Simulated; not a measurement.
System: FeI2, space group P-3m1.

It takes space group P-3m1 (No. 164, trigonal). Conventional cell: a = 4.040 Å, b = 4.040 Å, c = 6.750 Å, α = 90.00°, β = 90.00°, γ = 120.00°. Nearest to Fe lie 6 I at 2.88 Å. I has 3 Fe at 2.88 Å nearest. Farther neighbours and most contacts between anions are not listed.

```
Fe I
1.0
     4.04000    0.00000    0.00000
    -2.02000    3.49874    0.00000
     0.00000    0.00000    6.75000
Fe I
1 2
Direct
  0.00000 0.00000 0.00000
  0.33333 0.66667 0.25000
  0.66667 0.33333 0.75000
```

Method: PBE with U = 4.5 eV on Fe d; plane-wave spin-polarised DFT, collinear, PAW, self-consistent single point; PAW set soft_1. Settings: cutoff 420 eV, 6×6×6 k-mesh, Fermi-Dirac occupations, smearing width 0.05 eV, initial order ferro +, supercell matrix ([1, 0, 0], [0, 1, 0], [0, 0, 1]), start orbitals atoms, PAW set soft 1, starting moments 4 0 0 μB. The run is spin-polarised. Functional: PBE with U = 4.5 eV on Fe d. The cell is a database entry; whether it is the phase that this substance takes at low temperature was not checked, so the results belong to this structure alone.

The database entry behind the starting cell has ideal inner coordinates that were not refined, so it need not match the best structure at ambient conditions.

Predict the site moment.

The site moments add up to 3.82 μB, near the cell's 4.00 μB; the rest lies between the atoms. Symmetry leaves 2 kinds of site among the 3 atoms, and equivalent atoms carry values of equal size. Of the site moment by atom, the largest in size is 3.66 μB, on Fe1.

Site moment by atom:

```
atom  site moment (μB)
 Fe1              3.66
  I2              0.08
  I3              0.08
```

Cost of the run (SCF, PBE+U, spin-polarised, FeI2, 3 atoms, k-mesh 6×6×6, cutoff 420 eV): 2.2 min of wall time on 4 threads of Arm Neoverse V2, shared host.

[Logs and program files are shortened in this print: banners, set-up blocks, solver, clock and traceback lines can be left out without a mark of their own.]

[Logs are printed without paths, hosts, clocks, repeated set-up lines and the standing remarks that a program may print on its own settings, such as how far it seeks lower states.]

[Hosts, paths, dates, database ids (printed as entryN), source tags and the programs' standing remarks are cut or masked in the printed files.]

[Where a cell is said to come from a database of computed structures, the database is the Materials Project.]
